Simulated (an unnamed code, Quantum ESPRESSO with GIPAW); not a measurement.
# From a shielding tensor to span, skew and asymmetry: 19F in TlF

A GIPAW calculation (PBEsol, plane-wave PAW, Quantum ESPRESSO with GIPAW in a patched development version; no macroscopic shape term) gives this shielding tensor, in ppm and Cartesian axes, for one F site of TlF (atom 2; bound to Tl6; site symmetry 4/mmm):

```
    121.73        0.00        0.00
      0.00      121.73        0.00
      0.00        0.00      177.42
```

The cell is the I4/mmm form of a database entry, atoms relaxed, static and at 0 K, with no spin-orbit coupling beside its heavy atoms.

**Task.** Find the isotropic shielding, the principal values, span and skew, and the reduced anisotropy and asymmetry.

1. The isotropic value is a third of the trace: (121.73 + 121.73 + 177.42) / 3 = 140.3 ppm.

2. Line positions depend to first order on the symmetric part alone, (σ + σᵀ)/2, which here differs from the tensor by rounding at most. Less the isotropic value it is

```
    -18.56        0.00        0.00
      0.00      -18.56        0.00
      0.00        0.00       37.13
```

3. For this traceless matrix D, let p = tr(D²)/6 = 344.6 and q = det(D)/2 = 6397. With φ = arccos(q / p^(3/2)) / 3 = 0.00°, the eigenvalues are 2√p cos(φ + 120°·m): 37.1, -18.6 and -18.6. So σ11 = 121.7, σ22 = 121.7 and σ33 = 177.4 ppm.

4. Span Ω = σ33 − σ11 = 55.7 ppm. Skew κ = 3(σ_iso − σ22)/Ω = 1.00.

5. In the Haeberlen order, zz is the value farthest from σ_iso (177.4), yy the nearest (121.7). The reduced anisotropy is σ_zz − σ_iso = 37.1 ppm and η = (σ_yy − σ_xx)/(σ_zz − σ_iso) = 0.00. η = 0 and κ = ±1 follow from the axis through the site.

6. From the shielding alone, a static powder pattern of a rigid site is 55.7 ppm wide, with its peak 55.7 ppm from the most shielded edge; dipolar couplings among these abundant spins would blur it.

Measured cost of this study's runs, whether or not they are used above (PBEsol, TlF, 2 atoms, k-mesh 13×13×13, cutoff 55 Ry), all on 4 MPI ranks of Arm Neoverse V2, shared host:

| program | run | wall time |
| --- | --- | --- |
| Quantum ESPRESSO's pw.x | SCF | 29 s |
| Quantum ESPRESSO's gipaw.x | NMR shieldings | 8.4 min |

Each time is that of one step. Some steps read the files of earlier runs, which need not all be listed here.

[Banner, clock, file and message-heading lines were taken out of the pw.x and gipaw.x logs.]

[Logs are printed without paths, hosts, clocks, repeated set-up lines and the standing remarks that a program may print on its own settings, such as how far it seeks lower states.]

[Hosts, paths, dates, database ids (printed as entryN), source tags and the programs' standing remarks are cut or masked in the printed files.]

[This study's Quantum ESPRESSO runs used a patched development version (8.0dev).]
